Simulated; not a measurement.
# Squeezing and shearing amorphous Ge (83 atoms)

How stiff is amorphous Ge (83 atoms), and how do its levels respond to strain?

Program: an electronic-structure code. Level of theory: Kohn-Sham DFT, PBE, PAW (set soft_1), plane waves. Results are calculated unless marked as measured.

### Step 1. Starting point

The cell holds 83 atoms: 83 Ge. Cell: a = 12.343 Å, b = 12.343 Å, c = 12.343 Å, α = 90.0°, β = 90.0°, γ = 90.0°. 83 atoms (83 Ge) placed at random at 5.32 g/cm³, melted at 3500 K for 10 ps at fixed volume with the Tersoff potential (Tersoff, Phys. Rev. B 39, 5566 (1989)). Quenched from 3500 K to 300 K at 20 K/ps and fixed volume, annealed at 1000 K for 20 ps, held 5 ps.

Limits known from the start: The quench rate of 20 K/ps is many orders above laboratory rates, so the cell is likely richer in defects and strain than a real sample. The starting topology of bonds comes from the classical model, and needn't be the one that DFT or experiment would give. The Brillouin zone is sampled at Γ only.

### Step 2. Single point at the start

The forces at the start show how far the geometry lies from a minimum of this functional.

Contents of input.yaml:

```yaml
crystal:
  lattice:
    - [12.3432, 0.0, 0.0]
    - [0.0, 12.3432, 0.0]
    - [0.0, 0.0, 12.3432]
  atoms:
    - { symbol: Ge, position: [0.46952, 0.85535, 0.88402] }
    - { symbol: Ge, position: [0.59599, 0.50985, 0.96466] }
    - { symbol: Ge, position: [0.52304, 0.87575, 0.67657] }
    - { symbol: Ge, position: [0.91468, 0.86375, 0.09886] }
    - { symbol: Ge, position: [0.58712, 0.4116, 0.62377] }
    - { symbol: Ge, position: [0.73432, 0.88299, 0.75938] }
    - { symbol: Ge, position: [0.37902, 0.9828, 0.16138] }
    - { symbol: Ge, position: [0.27005, 0.05695, 0.47964] }
    - { symbol: Ge, position: [0.10166, 0.66274, 0.31224] }
    - { symbol: Ge, position: [0.36465, 0.32444, 0.08691] }
    - { symbol: Ge, position: [0.67516, 0.106, 0.57115] }
    - { symbol: Ge, position: [0.06702, 0.73243, 0.115] }
    - { symbol: Ge, position: [0.88918, 0.66134, 0.87671] }
    - { symbol: Ge, position: [0.92789, 0.50302, 0.6708] }
    - { symbol: Ge, position: [0.25408, 0.2483, 0.50239] }
    - { symbol: Ge, position: [0.55345, 0.2795, 0.13968] }
    - { symbol: Ge, position: [0.26871, 0.1389, 0.09164] }
    - { symbol: Ge, position: [0.8246, 0.18741, 0.04383] }
    - { symbol: Ge, position: [0.17753, 0.88611, 0.77778] }
    - { symbol: Ge, position: [0.40942, 0.49884, 0.00292] }
    - { symbol: Ge, position: [0.51437, 0.23325, 0.59938] }
    - { symbol: Ge, position: [0.82919, 0.13402, 0.46764] }
    - { symbol: Ge, position: [0.39733, 0.74887, 0.56358] }
    - { symbol: Ge, position: [0.74196, 0.26593, 0.35142] }
    - { symbol: Ge, position: [0.74674, 0.08842, 0.76766] }
    - { symbol: Ge, position: [0.40041, 0.81026, 0.37495] }
    - { symbol: Ge, position: [0.43454, 0.01781, 0.35846] }
    - { symbol: Ge, position: [0.27817, 0.58312, 0.88271] }
    - { symbol: Ge, position: [0.84664, 0.5073, 0.16208] }
    - { symbol: Ge, position: [0.38151, 0.65156, 0.14519] }
    - { symbol: Ge, position: [0.58437, 0.53172, 0.30858] }
    - { symbol: Ge, position: [0.32842, 0.98169, 0.66684] }
    - { symbol: Ge, position: [0.11234, 0.99881, 0.3576] }
    - { symbol: Ge, position: [0.85526, 0.5635, 0.49782] }
    - { symbol: Ge, position: [0.81538, 0.25476, 0.85022] }
    - { symbol: Ge, position: [0.12503, 0.32278, 0.84589] }
    - { symbol: Ge, position: [0.8295, 0.84979, 0.28769] }
    - { symbol: Ge, position: [0.66321, 0.80462, 0.39271] }
    - { symbol: Ge, position: [0.20261, 0.77618, 0.59228] }
    - { symbol: Ge, position: [0.06144, 0.52362, 0.46062] }
    - { symbol: Ge, position: [0.9613, 0.32168, 0.72524] }
    - { symbol: Ge, position: [0.65983, 0.45646, 0.14271] }
    - { symbol: Ge, position: [0.67, 0.826, 0.13962] }
    - { symbol: Ge, position: [0.60247, 0.70418, 0.893] }
    - { symbol: Ge, position: [0.89719, 0.6442, 0.30523] }
    - { symbol: Ge, position: [0.70196, 0.44647, 0.45644] }
    - { symbol: Ge, position: [0.05812, 0.29292, 0.24834] }
    - { symbol: Ge, position: [0.62199, 0.14141, 0.02804] }
    - { symbol: Ge, position: [0.93922, 0.05647, 0.70933] }
    - { symbol: Ge, position: [0.92193, 0.96551, 0.42456] }
    - { symbol: Ge, position: [0.53798, 0.71659, 0.26029] }
    - { symbol: Ge, position: [0.56462, 0.1929, 0.30775] }
    - { symbol: Ge, position: [0.86748, 0.31881, 0.1964] }
    - { symbol: Ge, position: [0.00587, 0.76515, 0.75418] }
    - { symbol: Ge, position: [0.97538, 0.04879, 0.0533] }
    - { symbol: Ge, position: [0.26176, 0.55194, 0.27409] }
    - { symbol: Ge, position: [0.76266, 0.54887, 0.76338] }
    - { symbol: Ge, position: [0.97235, 0.57397, 0.02273] }
    - { symbol: Ge, position: [0.26431, 0.31553, 0.69985] }
    - { symbol: Ge, position: [0.41073, 0.4805, 0.39726] }
    - { symbol: Ge, position: [0.43048, 0.29231, 0.42844] }
    - { symbol: Ge, position: [0.57284, 0.1889, 0.84553] }
    - { symbol: Ge, position: [0.61653, 0.6788, 0.67961] }
    - { symbol: Ge, position: [0.13759, 0.47605, 0.97678] }
    - { symbol: Ge, position: [0.22775, 0.15184, 0.89155] }
    - { symbol: Ge, position: [0.44813, 0.55768, 0.59195] }
    - { symbol: Ge, position: [0.25614, 0.80921, 0.10713] }
    - { symbol: Ge, position: [0.58067, 0.95425, 0.48822] }
    - { symbol: Ge, position: [0.28394, 0.79088, 0.90715] }
    - { symbol: Ge, position: [0.07534, 0.03843, 0.86348] }
    - { symbol: Ge, position: [0.2028, 0.8115, 0.39271] }
    - { symbol: Ge, position: [0.97689, 0.21786, 0.56298] }
    - { symbol: Ge, position: [0.085, 0.32764, 0.4331] }
    - { symbol: Ge, position: [0.54363, 0.95511, 0.04636] }
    - { symbol: Ge, position: [0.19594, 0.41445, 0.15358] }
    - { symbol: Ge, position: [0.28252, 0.51712, 0.69642] }
    - { symbol: Ge, position: [0.75813, 0.73311, 0.55141] }
    - { symbol: Ge, position: [0.38539, 0.16129, 0.75585] }
    - { symbol: Ge, position: [0.10698, 0.60761, 0.63936] }
    - { symbol: Ge, position: [0.65258, 0.38231, 0.82132] }
    - { symbol: Ge, position: [0.09847, 0.118, 0.19736] }
    - { symbol: Ge, position: [0.77756, 0.80706, 0.95183] }
    - { symbol: Ge, position: [0.89175, 0.87152, 0.62722] }
kpoints:
  mp_grid: { grid: [1, 1, 1] }
hamiltonian:
  xc: pbe
  pseudopotentials: { kind: paw, paw: { folder: soft_1 } }
scf:
  occupations: { method: gaussian, width: 0.05 }
output:
  forces: true
```

On the command line:

```bash
dft run input.yaml --threads 4 --pin off --max-ram 15872MiB --backend cpu --events-out ev --progress --plain --runs-dir out
```

Numbers of over 12 decimals in the logs are rounded to 6 here.

What it wrote:

```text
[...]
Pseudopotentials: kind: paw
Pseudopotential: Ge, paw, valence charge 14, recommended cutoff 420 eV (normal), soft_1/Ge.paw
[... 5 lines on functional and potentials left out ...]
Crystal: 83 atoms, lattice volume = 1880.543 Å³
Basis set: ecut = 420 eV, 36785 PW (Γ), exchange–correlation on 180×180×180 points (8 copies of the dense FFT grid, shifted against one another)
Bands: 664, of which v1, the nominal top of the filled ones, is band 581 counted from 1 (580 counted from 0)
Symmetry: 1 space group operations
Space group: P1 (ITA 1), of the structure as read, at distance tolerance 1.2e-4 Å
k-points: 1
[... 3 lines on functional and potentials left out ...]
Initial density: superposition of atomic densities (chi_scale 0.1, normalization cell)
Initial wavefunctions: pseudopotential atomic-orbital guess
[...]
SCF iter   1: F=—  HF=-356463.221360 eV  |F-HF|=—  |Δ(HF+E_count)|=         —  Δρ=3.00e-2  dr2=1.71e1  ethr=3.10e-3  ⟨swp⟩=6.0  Hψ=2369  notcnv=0
preconditioner: auto → LDOS  [metal: Δε(μ)=0.029 eV  Ē_g=21.322 eV  σ=0.050 eV  W_gap=0.32  n_scr=484 (ndim 8)  ℏωp=29.2 eV  f_vac=0.030  D(μ)=43.11/eV (n_scr^D=256)  β→1.0]
[...]
SCF iter  12: F=—  HF=-356461.336312 eV  |F-HF|=—  |Δ(HF+E_count)|=   4.08e-8  Δρ=1.89e-6  dr2=1.74e-7  ethr=8.12e-11  ⟨swp⟩=2.0  Hψ=1175  notcnv=0  defer=71
SCF iter  13: F=-356461.336312 eV  HF=-356461.336312 eV  |F-HF|=1.97e-8  |Δ(HF+E_count)|=   3.02e-8  Δρ=7.91e-7  dr2=3.28e-8  ethr=8.61e-12  ⟨swp⟩=3.0  Hψ=1832  notcnv=0
SCF 1 converged in 13 iterations: F = -356461.336312 eV  dr2 = 3.28e-8
[...]
SCF converged after 13 iterations
Free energy (F): -356461.336312 eV
Harris-Foulkes:  -356461.336312 eV  (|F-HF|=1.97e-8)
Internal energy: -356461.272748 eV  (E = F + TS)
E sigma→0 (E₀):  -356461.304530 eV
Entropy (-TS):   -0.063564 eV (-0.766 meV/atom)
Fermi energy:    8.331689 eV
--- Per-component energies (eV) ---
[...]
Σ components = -356461.336312   (vs F -356461.336312, Δ=0.00e0)
--- Forces (eV/Å), atoms counted from 1 ---
  atom   1  Ge     0.31215806     0.44411735    -0.22834217
  atom   2  Ge     0.62606982     0.49383954    -0.26850553
  atom   3  Ge    -0.61666814     0.18866828    -0.00328422
  atom   4  Ge    -0.08885169     0.26058592     0.13371774
[...]
atom  83  Ge     0.20597711    -0.09802160    -0.93102557
  max |Σ_I F_I| component: 1.04e-5 eV/Å
```

Wall time 59 s (4 threads of Arm Neoverse V1, shared host); peak memory 3.1 GiB; 3.8 min of CPU time.

The column dr2 measures how far the density is from self-consistency, as an energy; F and HF (Harris–Foulkes) agree once it is small.

The r.m.s. force at the start is 0.49 eV/Å.

### Step 3. Cell and atoms relaxed

Cell and atoms are freed together, to release stress as well as forces.

Contents of input.yaml:

```yaml
crystal:
  lattice:
    - [12.3432, 0.0, 0.0]
    - [0.0, 12.3432, 0.0]
    - [0.0, 0.0, 12.3432]
  atoms:
    [... the 83 atom lines of step 2 ...]
kpoints:
  mp_grid: { grid: [1, 1, 1] }
hamiltonian:
  xc: pbe
  pseudopotentials: { kind: paw, paw: { folder: soft_1 } }
scf:
  occupations: { method: gaussian, width: 0.05 }
output:
  forces: true
relax:
  f_tol: 0.05
  max_steps: 150
  cell: {}
```

What it wrote:

```text
[...]
Crystal: 83 atoms, lattice volume = 1880.543 Å³
Basis set: ecut = 420 eV, 36785 PW (Γ), exchange–correlation on 180×180×180 points (8 copies of the dense FFT grid, shifted against one another)
Bands: 698, of which v1, the nominal top of the filled ones, is band 581 counted from 1 (580 counted from 0)
Symmetry: 1 space group operations
[...]
k-points: 1
[...]
SCF iter   1: F=—  HF=-356463.219723 eV  |F-HF|=—  |Δ(HF+E_count)|=         —  Δρ=2.99e-2  dr2=1.71e1  ethr=3.10e-3  ⟨swp⟩=6.0  Hψ=2502  notcnv=0
[...]
SCF iter  12: F=—  HF=-356461.336312 eV  |F-HF|=—  |Δ(HF+E_count)|=   4.20e-8  Δρ=1.89e-6  dr2=1.75e-7  ethr=8.16e-11  ⟨swp⟩=2.0  Hψ=1175  notcnv=0  defer=105
SCF iter  13: F=-356461.336312 eV  HF=-356461.336312 eV  |F-HF|=1.95e-8  |Δ(HF+E_count)|=   3.03e-8  Δρ=7.94e-7  dr2=3.30e-8  ethr=8.61e-12  ⟨swp⟩=3.0  Hψ=1866  notcnv=0
SCF 1 converged in 13 iterations: F = -356461.336312 eV  dr2 = 3.30e-8
[...]
relax step   1: F+E_penalty+E_count = -356461.33631199 eV  Δ(F+E_penalty+E_count) = +0.000e0 eV  max|allowed force component| = 1.262e0 eV/Å  Δτ_max = 0.0000 Å  P = +4.021 GPa  Ω = 1880.543 Å³  (13 SCF iters, dr2 threshold 1.00e-7 eV, accepted)
[... from here on, the SCF cycles and remarks between the steps are left out ...]
relax step   2: F+E_penalty+E_count = -356465.24656638 eV  Δ(F+E_penalty+E_count) = -3.910e0 eV  max|allowed force component| = 4.938e-1 eV/Å  Δτ_max = 0.1930 Å  P = +0.314 GPa  Ω = 1983.083 Å³  energy of the carried Pulay correction = -1.886e-2 eV  (8 SCF iters, dr2 threshold 8.30e-6 eV, accepted)
relax step   3: F+E_penalty+E_count = -356465.93016587 eV  Δ(F+E_penalty+E_count) = -6.836e-1 eV  max|allowed force component| = 2.423e-1 eV/Å  Δτ_max = 0.2000 Å  P = +0.067 GPa  Ω = 1981.469 Å³  energy of the carried Pulay correction = -1.857e-2 eV  (7 SCF iters, dr2 threshold 8.30e-6 eV, accepted)
relax step   4: F+E_penalty+E_count = -356466.10938789 eV  Δ(F+E_penalty+E_count) = -1.792e-1 eV  max|allowed force component| = 1.709e-1 eV/Å  Δτ_max = 0.1025 Å  P = -0.065 GPa  Ω = 1981.927 Å³  energy of the carried Pulay correction = -1.865e-2 eV  (6 SCF iters, dr2 threshold 3.67e-6 eV, accepted)
relax step   5: F+E_penalty+E_count = -356466.20812851 eV  Δ(F+E_penalty+E_count) = -9.874e-2 eV  max|allowed force component| = 1.324e-1 eV/Å  Δτ_max = 0.1053 Å  P = -0.122 GPa  Ω = 1980.478 Å³  energy of the carried Pulay correction = -1.839e-2 eV  (10 SCF iters, dr2 threshold 1.83e-6 eV, accepted)
relax step   6: F+E_penalty+E_count = -356466.27291681 eV  Δ(F+E_penalty+E_count) = -6.479e-2 eV  max|allowed force component| = 1.331e-1 eV/Å  Δτ_max = 0.0578 Å  P = -0.041 GPa  Ω = 1976.325 Å³  energy of the carried Pulay correction = -1.765e-2 eV  (10 SCF iters, dr2 threshold 1.09e-6 eV, accepted)
relax step   7: F+E_penalty+E_count = -356466.33861062 eV  Δ(F+E_penalty+E_count) = -6.569e-2 eV  max|allowed force component| = 1.078e-1 eV/Å  Δτ_max = 0.1122 Å  P = +0.064 GPa  Ω = 1970.187 Å³  energy of the carried Pulay correction = -1.654e-2 eV  (11 SCF iters, dr2 threshold 1.11e-6 eV, accepted)
relax step   8: F+E_penalty+E_count = -356466.38916386 eV  Δ(F+E_penalty+E_count) = -5.055e-2 eV  max|allowed force component| = 1.220e-1 eV/Å  Δτ_max = 0.2000 Å  P = +0.011 GPa  Ω = 1966.364 Å³  energy of the carried Pulay correction = -1.585e-2 eV  (11 SCF iters, dr2 threshold 7.27e-7 eV, accepted)
relax step   9: F+E_penalty+E_count = -356466.42842648 eV  Δ(F+E_penalty+E_count) = -3.926e-2 eV  max|allowed force component| = 9.040e-2 eV/Å  Δτ_max = 0.1147 Å  P = -0.038 GPa  Ω = 1965.108 Å³  energy of the carried Pulay correction = -1.563e-2 eV  (10 SCF iters, dr2 threshold 9.30e-7 eV, accepted)
relax step  10: F+E_penalty+E_count = -356466.45615049 eV  Δ(F+E_penalty+E_count) = -2.772e-2 eV  max|allowed force component| = 9.513e-2 eV/Å  Δτ_max = 0.0736 Å  P = -0.049 GPa  Ω = 1965.520 Å³  energy of the carried Pulay correction = -1.570e-2 eV  (10 SCF iters, dr2 threshold 5.11e-7 eV, accepted)
relax step  11: F+E_penalty+E_count = -356466.46918181 eV  Δ(F+E_penalty+E_count) = -1.303e-2 eV  max|allowed force component| = 1.796e-1 eV/Å  Δτ_max = 0.1641 Å  P = -0.005 GPa  Ω = 1960.801 Å³  energy of the carried Pulay correction = -1.485e-2 eV  (11 SCF iters, dr2 threshold 5.66e-7 eV, accepted)
relax step  12: F+E_penalty+E_count = -356466.50417165 eV  Δ(F+E_penalty+E_count) = -3.499e-2 eV  max|allowed force component| = 7.113e-2 eV/Å  Δτ_max = 0.0842 Å  P = +0.016 GPa  Ω = 1961.548 Å³  energy of the carried Pulay correction = -1.498e-2 eV  (9 SCF iters, dr2 threshold 2.02e-6 eV, accepted)
relax step  13: F+E_penalty+E_count = -356466.52302156 eV  Δ(F+E_penalty+E_count) = -1.885e-2 eV  max|allowed force component| = 4.423e-2 eV/Å  Δτ_max = 0.0619 Å  P = +0.017 GPa  Ω = 1961.273 Å³  energy of the carried Pulay correction = -1.493e-2 eV  (10 SCF iters, dr2 threshold 3.16e-7 eV, accepted)
relax step  14: F+E_penalty+E_count = -356466.53469826 eV  Δ(F+E_penalty+E_count) = -1.168e-2 eV  max|allowed force component| = 1.000e-1 eV/Å  Δτ_max = 0.0766 Å  P = +0.008 GPa  Ω = 1960.740 Å³  energy of the carried Pulay correction = -1.484e-2 eV  (13 SCF iters, dr2 threshold 6.62e-9 eV, accepted)
relax step  15: F+E_penalty+E_count = -356466.54114196 eV  Δ(F+E_penalty+E_count) = -6.444e-3 eV  max|allowed force component| = 4.241e-2 eV/Å  Δτ_max = 0.0411 Å  P = -0.014 GPa  Ω = 1961.496 Å³  energy of the carried Pulay correction = -1.497e-2 eV  (8 SCF iters, dr2 threshold 6.25e-7 eV, accepted)
relax step  16: F+E_penalty+E_count = -356466.55697067 eV  Δ(F+E_penalty+E_count) = -1.583e-2 eV  max|allowed force component| = 4.238e-2 eV/Å  Δτ_max = 0.0000 Å  P = -0.011 GPa  Ω = 1961.496 Å³  stress off target by 3.22e-2 GPa  SCF on the basis re-selected at this cell (its energy is not comparable with the rows above)  (8 SCF iters)
basis re-selected at this cell: Δ(F+E_penalty+E_count) = -1.583e-2 eV, ΔP = +0.003 GPa vs the last step (what re-selecting the basis moved, of the pressure what is left beyond the Pulay correction that the steps carried, after the strain that the cell walked since its last selection, [...]
SCF converged after 8 iterations
Free energy (F): -356466.556971 eV
[...]
Internal energy: -356466.556965 eV  (E = F + TS)
E sigma→0 (E₀):  -356466.556968 eV
Entropy (-TS):   -0.000006 eV (-0.000 meV/atom)
Fermi energy:    7.778215 eV
[...]
Σ components = -356466.556971   (vs F -356466.556971, Δ=0.00e0)
--- Forces (eV/Å), atoms counted from 1 ---
  atom   1  Ge     0.00582993     0.01034853    -0.00570664
  atom   2  Ge     0.01878602     0.01544975    -0.01805873
  atom   3  Ge    -0.01232308     0.01684115     0.01575751
  atom   4  Ge    -0.00367228     0.00692521     0.00006015
[...]
atom  83  Ge     0.00018961    -0.00833551     0.00477443
  max |Σ_I F_I| component: 1.26e-6 eV/Å
--- Stress (GPa, compression-positive) ---
       -0.023305      -0.001284       0.010860
       -0.001284      -0.013712       0.018806
        0.010860       0.018806       0.003936
  P = ⅓ Tr σ = -0.0110 GPa (-0.110 kbar)
--- Relaxed structure (15 steps of the walk, 15 accepted, 1 SCFs on fresh bases) ---
  F+E_penalty+E_count = -356466.55697067 eV   max|allowed force component| = 4.238e-2 eV/Å   (the final SCF, on the basis selected at the relaxed cell)
  cell:  # Å, volume = 1961.4955 Å³
    - [12.402640, -0.104671, -0.124506]
    - [-0.104671, 12.588931, -0.090160]
    - [-0.124506, -0.090160, 12.565531]
  atoms:
    - { symbol: Ge, position: [0.495318, 0.858310, 0.882479] }
    - { symbol: Ge, position: [0.596286, 0.509705, 0.951484] }
    - { symbol: Ge, position: [0.485587, 0.916056, 0.681554] }
    - { symbol: Ge, position: [0.912222, 0.866621, 0.098386] }
[...]
- { symbol: Ge, position: [0.898680, 0.859782, 0.600985] }
```

Wall time 14 min (4 threads); peak memory 3.3 GiB; 54 min of CPU time.

The relaxation converged after 15 steps, with a largest force component of 0.042 eV/Å.

[end of part 1 of 3]

[Logs are printed without paths, hosts, clocks, repeated set-up lines and the standing remarks that a program may print on its own settings, such as how far it seeks lower states.]

[Hosts, paths, dates, database ids (printed as entryN), source tags and the programs' standing remarks are cut or masked in the printed files.]
